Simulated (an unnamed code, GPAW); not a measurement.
**Optical response of a layer of MnH2O2 (model structure)**

Aim: how much light one layer of MnH2O2 (model structure) absorbs, and at which energies. The structure is a model built here, which may or may not match a known phase. The cell is first relaxed with the unnamed code.

Main program and level: GPAW 26.7.0; DFT, LDA, plane-wave PAW (GPAW data sets), scalar-relativistic, RPA, optical limit.

### Step 1. Set-up

The cell holds 5 atoms: 1 Mn, 2 O and 2 H. Its edges and angles: a = 3.131 Å, b = 3.131 Å, c = 31.711 Å, α = 90.0°, β = 90.0°, γ = 60.0°. All Mg replaced by Mn in a single layer of MgH2O2. Vacuum lies along c. The height across the vacuum is the one that the program set for its solve, not the one typed.

### Step 2. Relaxation

Spectra hang on bond lengths, so the cell is first brought to its minimum.

This step: DFT, LDA, plane-wave PAW, default files, scalar-relativistic, relaxation (unnamed code).

input.yaml

```yaml
crystal:
  lattice:
    - [3.1310853705, -3.0e-10, 0.0]
    - [1.56554269, 2.7115994695, 0.0]
    - [0.0, 0.0, 19.9770838]
  atoms:
    - { symbol: Mn, position: [0.3333333333, 0.3333333333, 0.5], spin: 4.0 }
    - { symbol: O, position: [3.33333e-05, 3.33333e-05, 0.5520372] }
    - { symbol: O, position: [0.6666333333, 0.6666333333, 0.4479628] }
    - { symbol: H, position: [0.9717333333, 0.9717333333, 0.5990063] }
    - { symbol: H, position: [0.6949333333, 0.6949333333, 0.4009937] }
  periodic: [true, true, false]
magnetization:
  spin_polarized: true
kpoints:
  mp_grid: { grid: [8, 8, 1] }
scf:
  occupations: { method: fermi_dirac, width: 0.05 }
hamiltonian:
  xc: lda
output:
  forces: true
  stress: true
relax:
  f_tol: 0.02
  max_steps: 50
  cell: {}
```

Launch:

```console
$ dft run input.yaml --threads 1 --pin off --max-ram 4096MiB --backend cpu --events-out ev --progress --plain --runs-dir out
```

Numbers of over 12 decimals in the logs are rounded to 6 here.

The log of the run:

```text
Warning: crystal.periodic: the lattice vector that does not repeat stood 0.000° off the slab's normal, 19.977 Å along it as the deck builds it. The run solves the slab on a vector along the normal, 31.711 Å long, with every atom where it was (on the deck's vector they left 16.02 Å outside them, and the widest stretch free of ions among them is 1.04 Å). A fractional position that the run reports is one of the run's ce [...]
crystal.periodic: the lattice vector that does not repeat stood 0.000° off the slab's normal, 19.977 Å along it as the deck builds it. The run solves the slab on a vector along the normal, 31.711 Å long, with every atom where it was (on the deck's vector they left 16.02 Å outside them, and the widest stretch free of ions among them is 1.04 Å). A fractional position that the run reports is one of the run's cell, which [...]
Engine: dft, aarch64-unknown-linux-gnu
Pseudopotentials: kind: paw
Pseudopotential: Mn, paw, valence charge 15, recommended cutoff 420 eV (normal), Mn.paw
Pseudopotential: O, paw, valence charge 6, recommended cutoff 420 eV (normal), O.paw
Pseudopotential: H, paw, valence charge 1, recommended cutoff 420 eV (normal), H.paw
Functional definition: SPW92
  exchange = slater_x
  correlation = pw_c
Crystal: 5 atoms, lattice volume = 269.238 Å³
Basis set: ecut = 420 eV, 5229 PW (Γ)
Bands: 22, of which v1, the nominal top of the filled ones, is band 15 counted from 1 (14 counted from 0)
Symmetry: 4 space group operations
Space group: C2/m (ITA 12), of the structure as read, at distance tolerance 6.5e-5 Å
Magnetic group: BNS 12.58 (UNI 65), of the structure as read, at distance tolerance 6.5e-5 Å
k-points: 21 of 64
Non-local potential: Mn, projectors of the file, l = 0: 3, l = 1: 2, l = 2: 3, l = 3: 1
Non-local potential: O, projectors of the file, l = 0: 2, l = 1: 2, l = 2: 1
Non-local potential: H, projectors of the file, l = 0: 2, l = 1: 1
PAW form: soft (Blöchl's): semilocal exchange-correlation on the pseudo side does not see the compensation charge
PAW frozen core: Mn, regenerated for the run's functional, and the local potential with it (the file was generated under x = pbe(κ = 0.804, μ = 0.219515), c = pbe(β = 0.066725))
PAW frozen core: O, regenerated for the run's functional, and the local potential with it (the file was generated under x = pbe(κ = 0.804, μ = 0.219515), c = pbe(β = 0.066725))
PAW one-centre angular grid: Mn, 590 points (default); XC on 64 Gauss nodes
PAW one-centre angular grid: O, 110 points (default); XC on 64 Gauss nodes
PAW one-centre angular grid: H, 110 points (default); XC on 64 Gauss nodes
Initial density: superposition of atomic densities (neutral atoms: chi_scale 0, normalization atom)
Starting moments: Σ|m| = 4 μB on 1 of 5 sites
Initial wavefunctions: pseudopotential atomic-orbital guess
Functional: x = slater, c = lda
SCF iter   1: F=—  HF=-4985.001160 eV  |F-HF|=—  |Δ(HF+E_count)|=         —  Δρ=4.03e-2 (↑4.03e-2 ↓3.22e-2)  dr2=1.11e1  dr2_m=1.06e0  M=4.856 μB ∫|m|=4.856 μB  β_m=0.30  ethr=3.10e-3  ⟨swp⟩=12.8  Hψ=7043  notcnv=0
Mixer restart at iter 1: flushing history
preconditioner: auto → LDOS  [metal: Δε(μ)=0.066 eV  Ē_g=11.235 eV  σ=0.050 eV  W_gap=0.31  n_scr=18 (ndim 8)  ℏωp=9.3 eV  f_vac=0.790  D(μ)=2.00/eV (n_scr^D=10)]
spin=Collinear: LDOS preconditioning applied to the charge; magnetization (m = ρ↑ − ρ↓) channel mixes plain (no charge-response kernel on spin).
SCF iter   2: F=—  HF=-4982.936266 eV  |F-HF|=—  |Δ(HF+E_count)|=    2.06e0  Δρ=1.91e-2 (↑1.78e-2 ↓1.91e-2)  dr2=2.47e0  dr2_m=3.26e-1  M=4.866 μB ∫|m|=4.866 μB  β_m=0.41  ethr=3.10e-3  ⟨swp⟩=3.8  Hψ=2248  notcnv=0  defer=73
SCF iter   3: F=—  HF=-4982.702311 eV  |F-HF|=—  |Δ(HF+E_count)|=   2.34e-1  Δρ=1.03e-2 (↑7.80e-3 ↓1.03e-2)  dr2=1.22e0  dr2_m=1.53e-2  M=4.830 μB ∫|m|=4.830 μB  β_m=0.61  ethr=3.10e-3  ⟨swp⟩=4.4  Hψ=1995  notcnv=0  defer=73
SCF iter   4: F=—  HF=-4982.541292 eV  |F-HF|=—  |Δ(HF+E_count)|=   1.61e-1  Δρ=7.36e-3 (↑5.75e-3 ↓7.36e-3)  dr2=1.75e-1  dr2_m=7.94e-2  M=4.985 μB ∫|m|=4.985 μB  β_m=0.81  ethr=3.10e-3  ⟨swp⟩=2.8  Hψ=1668  notcnv=0  defer=62
SCF iter   5: F=—  HF=-4982.539707 eV  |F-HF|=—  |Δ(HF+E_count)|=         —  Δρ=5.00e-3 (↑5.00e-3 ↓2.64e-3)  dr2=9.35e-2  dr2_m=2.73e-2  M=4.999 μB ∫|m|=4.999 μB  β_m=0.81  ethr=6.04e-4  ⟨swp⟩=4.1  Hψ=1928  notcnv=0  defer=62
SCF iter   6: F=—  HF=-4982.507625 eV  |F-HF|=—  |Δ(HF+E_count)|=         —  Δρ=1.96e-3 (↑1.96e-3 ↓6.66e-4)  dr2=4.23e-2  dr2_m=2.45e-3  M=4.989 μB ∫|m|=4.989 μB  β_m=0.81  ethr=3.22e-4  ⟨swp⟩=3.2  Hψ=1602  notcnv=0  defer=62
SCF iter   7: F=—  HF=-4982.520260 eV  |F-HF|=—  |Δ(HF+E_count)|=   1.26e-2  Δρ=1.64e-3 (↑1.64e-3 ↓3.70e-4)  dr2=2.82e-2  dr2_m=1.78e-3  M=4.988 μB ∫|m|=4.988 μB  β_m=0.90  ethr=1.46e-4  ⟨swp⟩=2.0  Hψ=1211  notcnv=0  defer=62
SCF iter   8: F=—  HF=-4982.521726 eV  |F-HF|=—  |Δ(HF+E_count)|=   1.47e-3  Δρ=1.15e-3 (↑1.15e-3 ↓2.33e-4)  dr2=1.50e-2  dr2_m=8.33e-4  M=4.984 μB ∫|m|=4.984 μB  β_m=0.72  ethr=9.72e-5  ⟨swp⟩=1.9  Hψ=1097  notcnv=0  defer=62
SCF iter   9: F=—  HF=-4982.520783 eV  |F-HF|=—  |Δ(HF+E_count)|=   9.43e-4  Δρ=2.53e-4 (↑2.53e-4 ↓5.57e-5)  dr2=7.69e-4  dr2_m=3.61e-5  M=4.977 μB ∫|m|=4.977 μB  β_m=0.65  ethr=5.18e-5  ⟨swp⟩=2.8  Hψ=1406  notcnv=0  defer=61
SCF iter  10: F=—  HF=-4982.520738 eV  |F-HF|=—  |Δ(HF+E_count)|=   4.49e-5  Δρ=2.43e-5 (↑1.65e-5 ↓2.43e-5)  dr2=1.40e-5  dr2_m=4.49e-7  M=4.976 μB ∫|m|=4.976 μB  β_m=0.71  ethr=2.65e-6  ⟨swp⟩=1.9  Hψ=1212  notcnv=0  defer=62
SCF iter  11: F=—  HF=-4982.520750 eV  |F-HF|=—  |Δ(HF+E_count)|=   1.22e-5  Δρ=3.07e-5 (↑3.07e-5 ↓8.20e-6)  dr2=8.83e-6  dr2_m=7.46e-7  M=4.977 μB ∫|m|=4.977 μB  β_m=0.81  ethr=4.84e-8  ⟨swp⟩=3.2  Hψ=1702  notcnv=0  defer=61
SCF iter  12: F=—  HF=-4982.520751 eV  |F-HF|=—  |Δ(HF+E_count)|=   3.36e-7  Δρ=1.40e-5 (↑1.40e-5 ↓2.12e-6)  dr2=1.56e-6  dr2_m=1.40e-7  M=4.977 μB ∫|m|=4.977 μB  β_m=0.88  ethr=3.05e-8  ⟨swp⟩=1.4  Hψ=970  notcnv=0  defer=61
SCF iter  13: F=—  HF=-4982.520751 eV  |F-HF|=—  |Δ(HF+E_count)|=   2.78e-8  Δρ=2.26e-6 (↑2.26e-6 ↓9.96e-7)  dr2=2.94e-8  dr2_m=1.83e-9  M=4.977 μB ∫|m|=4.977 μB  β_m=0.69  ethr=5.37e-9  ⟨swp⟩=2.0  Hψ=1225  notcnv=0  defer=61
iter 14 did not close the SCF: its close was put off for the exchange–correlation potential of the local minority spin (scf_convergence_deferred on its scf_iter line)
SCF iter  14: F=-4982.520751 eV  HF=-4982.520751 eV  |F-HF|=3.82e-11  |Δ(HF+E_count)|=   5.22e-9  Δρ=1.04e-6 (↑1.04e-6 ↓3.05e-7)  dr2=4.22e-9  dr2_m=7.64e-10  M=4.977 μB ∫|m|=4.977 μB  β_m=0.85  ethr=1.01e-10  ⟨swp⟩=2.7  Hψ=3520  notcnv=0
[...]
relax step   5: F+E_penalty+E_count = -4982.60233293 eV  Δ(F+E_penalty+E_count) = +2.241e-4 eV  max|allowed force component| = 3.777e-2 eV/Å  Δτ_max = 0.0055 Å  P = +0.034 N/m  Ω = 283.431 Å³  energy of the carried Pulay correction = -1.399e-2 eV  fix = [c, alpha, beta]  reactions: c +0.000 N/m; alpha -0.000, beta -0.000 N/m/rad  (6 SCF iters, dr2 threshold 2.86e-7 eV, accepted)
[...]
relax step   6: F+E_penalty+E_count = -4982.60245492 eV  Δ(F+E_penalty+E_count) = -1.220e-4 eV  max|allowed force component| = 7.139e-3 eV/Å  Δτ_max = 0.0024 Å  P = -0.003 N/m  Ω = 283.361 Å³  energy of the carried Pulay correction = -1.392e-2 eV  fix = [c, alpha, beta]  reactions: c -0.000 N/m; alpha +0.000, beta +0.000 N/m/rad  (5 SCF iters, dr2 threshold 8.92e-8 eV, accepted)
[...]
relax step   7: F+E_penalty+E_count = -4982.62098610 eV  Δ(F+E_penalty+E_count) = -1.853e-2 eV  max|allowed force component| = 1.028e-2 eV/Å  Δτ_max = 0.0000 Å  P = +0.342 N/m  Ω = 283.361 Å³  fix = [c, alpha, beta]  reactions: c +0.000 N/m; alpha -0.000, beta -0.000 N/m/rad  stress off target by 3.58e-1 N/m on what of the cell is left free  SCF on the basis re-selected at this cell (its energy is not comparable with the rows above)  (9 SCF iters)
[...]
relax step   8: F+E_penalty+E_count = -4982.62012413 eV  Δ(F+E_penalty+E_count) = +8.620e-4 eV  max|allowed force component| = 2.371e-2 eV/Å  Δτ_max = 0.0042 Å  P = +0.098 N/m  Ω = 284.966 Å³  energy of the carried Pulay correction = -1.545e-3 eV  fix = [c, alpha, beta]  reactions: c +0.000 N/m; alpha -0.000, beta -0.000 N/m/rad  (5 SCF iters, dr2 threshold 1.64e-7 eV, accepted)
[...]
relax step   9: F+E_penalty+E_count = -4982.61952059 eV  Δ(F+E_penalty+E_count) = +6.035e-4 eV  max|allowed force component| = 3.714e-4 eV/Å  Δτ_max = 0.0028 Å  P = -0.003 N/m  Ω = 285.665 Å³  energy of the carried Pulay correction = -2.234e-3 eV  fix = [c, alpha, beta]  reactions: c -0.000 N/m; alpha +0.000, beta +0.000 N/m/rad  (5 SCF iters, dr2 threshold 3.51e-8 eV, accepted)
iter 1 solved again at ethr=4.92e-7 eV; its pass at ethr=3.10e-3 eV (dr2=1.43e-4 eV) is discarded
SCF iter   1: F=—  HF=-4982.621329 eV  |F-HF|=—  |Δ(HF+E_count)|=         —  Δρ=3.32e-5 (↑3.32e-5 ↓2.97e-5)  dr2=3.85e-6  dr2_m=2.95e-7  M=4.988 μB ∫|m|=4.988 μB  β_m=0.65  ethr=4.92e-7  ⟨swp⟩=4.9  Hψ=8872  notcnv=0
preconditioner: auto → LDOS  [metal: Δε(μ)=0.075 eV  Ē_g=11.311 eV  σ=0.050 eV  W_gap=0.35  n_scr=14 (ndim 8)  ℏωp=10.1 eV  f_vac=0.809  D(μ)=0.57/eV (n_scr^D=6)]
spin=Collinear: LDOS preconditioning applied to the charge; magnetization (m = ρ↑ − ρ↓) channel mixes plain (no charge-response kernel on spin).
SCF iter   2: F=—  HF=-4982.621729 eV  |F-HF|=—  |Δ(HF+E_count)|=   3.99e-4  Δρ=1.75e-5 (↑1.75e-5 ↓9.54e-6)  dr2=7.77e-7  dr2_m=1.58e-7  M=4.988 μB ∫|m|=4.988 μB  β_m=0.41  ethr=1.33e-8  ⟨swp⟩=2.7  Hψ=1827  notcnv=0
SCF iter   3: F=—  HF=-4982.621753 eV  |F-HF|=—  |Δ(HF+E_count)|=   2.38e-5  Δρ=9.80e-6 (↑9.80e-6 ↓7.68e-6)  dr2=1.31e-7  dr2_m=2.43e-8  M=4.988 μB ∫|m|=4.988 μB  β_m=0.68  ethr=2.68e-9  ⟨swp⟩=2.2  Hψ=1343  notcnv=0
SCF iter   4: F=—  HF=-4982.621856 eV  |F-HF|=—  |Δ(HF+E_count)|=   1.04e-4  Δρ=2.17e-6 (↑2.17e-6 ↓1.74e-6)  dr2=4.34e-8  dr2_m=2.32e-9  M=4.988 μB ∫|m|=4.988 μB  β_m=0.72  ethr=4.53e-10  ⟨swp⟩=3.4  Hψ=2094  notcnv=0
SCF iter   5: F=—  HF=-4982.621861 eV  |F-HF|=—  |Δ(HF+E_count)|=   4.47e-6  Δρ=8.00e-7 (↑8.00e-7 ↓4.50e-7)  dr2=7.40e-9  dr2_m=2.47e-10  M=4.988 μB ∫|m|=4.988 μB  β_m=0.86  ethr=1.50e-10  ⟨swp⟩=2.1  Hψ=1263  notcnv=0
SCF iter   6: F=—  HF=-4982.621863 eV  |F-HF|=—  |Δ(HF+E_count)|=   2.02e-6  Δρ=1.94e-7 (↑1.94e-7 ↓6.62e-8)  dr2=4.14e-10  dr2_m=2.56e-11  M=4.988 μB ∫|m|=4.988 μB  β_m=0.89  ethr=2.55e-11  ⟨swp⟩=2.5  Hψ=1345  notcnv=0
SCF iter   7: F=—  HF=-4982.621863 eV  |F-HF|=—  |Δ(HF+E_count)|=   2.56e-8  Δρ=1.49e-7 (↑1.49e-7 ↓4.19e-8)  dr2=6.76e-11  dr2_m=9.65e-12  M=4.988 μB ∫|m|=4.988 μB  β_m=0.74  ethr=1.43e-12  ⟨swp⟩=2.9  Hψ=1778  notcnv=0
SCF iter   8: F=-4982.621863 eV  HF=-4982.621863 eV  |F-HF|=8.37e-11  |Δ(HF+E_count)|=  3.91e-11  Δρ=3.21e-8 (↑3.21e-8 ↓7.93e-9)  dr2=5.29e-12  dr2_m=6.96e-13  M=4.988 μB ∫|m|=4.988 μB  ethr=1.00e-12  ⟨swp⟩=5.5  Hψ=4482  notcnv=0
SCF 10 converged in 8 iterations: F = -4982.621863 eV  dr2 = 5.29e-12
relax step  10: F+E_penalty+E_count = -4982.62186270 eV  Δ(F+E_penalty+E_count) = -2.342e-3 eV  max|allowed force component| = 6.594e-4 eV/Å  Δτ_max = 0.0000 Å  P = +0.015 N/m  Ω = 285.665 Å³  fix = [c, alpha, beta]  reactions: c +0.000 N/m; alpha -0.000, beta -0.000 N/m/rad  stress off target by 2.02e-2 N/m on what of the cell is left free  SCF on the basis re-selected at this cell (its energy is not comparable with the rows above)  (8 SCF iters)
basis re-selected at this cell: Δ(F+E_penalty+E_count) = -2.342e-3 eV, ΔP = +0.018 N/m vs the last step (what re-selecting the basis moved, of the pressure what is left beyond the Pulay correction that the steps carried, after the strain that the cell walked since its last selection, with what the two solves' SCF thresholds leave and, on support functions, any second-order correction that the steps lacked; it is no m [...]
SCF converged after 8 iterations
Magnetization: 4.9877 μB (16.9939 up, 12.0061 down)
Absolute magnetization: 4.9878 μB (∫|ρ↑−ρ↓|, with the PAW one-centre terms)
Spin contamination: 0.0050 ħ² per cell (⟨S²⟩ above its minimum at these occupations)
Per-site moments (μB) at R_I (Å): [(4.056199, 0.879636), (0.048657, 0.401115), (0.048657, 0.401115), (0.0055289, 0.401115), (0.0055289, 0.401115)]
Free energy (F): -4982.621863 eV
Harris-Foulkes:  -4982.621863 eV  (|F-HF|=8.37e-11)
Internal energy: -4982.616437 eV  (E = F + TS)
E sigma→0 (E₀):  -4982.619150 eV
Entropy (-TS):   -0.005426 eV (-1.085 meV/atom)
Fermi energy:    -1.914324 eV
--- Per-component energies (eV) ---
  E_band       = -667.084831
  E_kinetic    = 675.076754
  E_local      = -60926.739807  (includes V_loc(G=0)·N_el)
  E_nonlocal   = 362.317410
  E_hartree    = 29977.771081
  E_xc         = -270.604467
  E_vxc        = -348.407397  (∫ρ·V_xc dr)
  E_paw        = -1545.680981  (= ΣΔE_a)
  E_vpaw       = -384.876910  (= ΣTr[D̂ρ^β])
  E_aug_tail   = 0.002643  (compensation charges beyond the density's cutoff)
  E_ewald      = 26744.663132
  E_core_change = 0.577796  (= ΣΔE_core)
  E_smearing   = -0.005426  (= −TS)
  E_closure    = -0.000000  (closes the sum)
  Σ components = -4982.621863   (vs F -4982.621863, Δ=0.00e0)
--- Forces (eV/Å), atoms counted from 1 ---
  atom   1  Mn    -0.00000000     0.00000000     0.00000000
  atom   2  O     -0.00006715    -0.00003877     0.00065943
  atom   3  O      0.00006715     0.00003877    -0.00065943
  atom   4  H     -0.00014731    -0.00008505    -0.00057129
  atom   5  H      0.00014731     0.00008505     0.00057129
  max |Σ_I F_I| component: 1.08e-19 eV/Å
--- 2D stress c σ (N/m, compression-positive) ---
        0.012362      -0.004502      -0.000000
       -0.004502       0.017561      -0.000000
       -0.000000      -0.000000       0.000000
  P = ½ c Tr σ = 0.0150 N/m
--- Relaxed structure (8 steps of the walk, 8 accepted, 2 SCFs on fresh bases) ---
  F+E_penalty+E_count = -4982.62186270 eV   max|allowed force component| = 6.594e-4 eV/Å   (the final SCF, on the basis selected at the relaxed cell)
  cell:  # Å, volume = 285.6646 Å³
    - [3.225418, 0.000399565, 0]
    - [1.613055, 2.793095, 0]
    - [0, 0, 31.711429]
  atoms:
    - { symbol: Mn, position: [0.333333, 0.3333333333, 0.314982] }
    - { symbol: O, position: [3.092986242023405e-5, 3.092986242023339e-5, 0.347758] }
    - { symbol: O, position: [0.666636, 0.666636, 0.282207] }
    - { symbol: H, position: [1.000046, 1.000046, 0.378422] }
    - { symbol: H, position: [0.666620, 0.666620, 0.251543] }
```

Elapsed: 2 min, on 1 thread of Arm Neoverse V1, shared host; peak memory 0.6 GiB.

With the open boundary the program solves in a cell lengthened to 31.7 Å along the normal; volumes below are of that cell.

The steps of the relaxation:

```
step  energy less that of the first step (eV)  largest force component (eV/Å)  volume (Å³)
   1                                   0.0000                          1.2022       269.24
   2                                  -0.0642                          0.2587       275.37
   3                                  -0.0780                          0.1598       282.34
   4                                  -0.0818                          0.0677       283.09
   5                                  -0.0816                          0.0378       283.43
   6                                  -0.0817                          0.0071       283.36
  7*                                  -0.1002                          0.0103       283.36
   8                                  -0.0994                          0.0237       284.97
   9                                  -0.0988                          0.0004       285.66
 10*                                  -0.1011                          0.0007       285.66
```

Relaxation steps marked * repeat the geometry before them on a plane-wave basis chosen anew for their cell, so energy and pressure can jump there.

Forces are held to the 4 operations that the run works with; a distortion that breaks them can't arise in this run.

```
cell as run  before  after  change
      a (Å)   3.131  3.225  +3.0 %
      b (Å)   3.131  3.225  +3.0 %
      γ (°)   60.00  59.99  -0.0 %
```

The atoms that moved most (Å, along periodic axes as changes of fractional coordinates times the final cell, across vacuum about the mean position):

```
atom      dx      dy      dz  length
  H5  -0.137  -0.079  -0.034   0.162
  H4   0.137   0.079   0.034   0.162
```

Final coordinates:

```xyz
5
Lattice="3.2254 0.0004 0.0000 1.6131 2.7931 0.0000 0.0000 0.0000 31.7114" Properties=species:S:1:pos:R:3
Mn    1.6128    0.9312    9.9885
O     0.0001    0.0001   11.0279
O     3.2255    1.8622    8.9492
H     4.8387    2.7936   12.0003
H     3.2254    1.8622    7.9768
```

The relaxation ends with a largest force component of 6.6e-4 eV/Å.

(Continued in part 2 of 3.)

[Machine, clock and banner lines and Python warnings are left out of the logs.]

[Logs are printed without paths, hosts, clocks, repeated set-up lines and the standing remarks that a program may print on its own settings, such as how far it seeks lower states.]

[Hosts, paths, dates, database ids (printed as entryN), source tags and the programs' standing remarks are cut or masked in the printed files.]
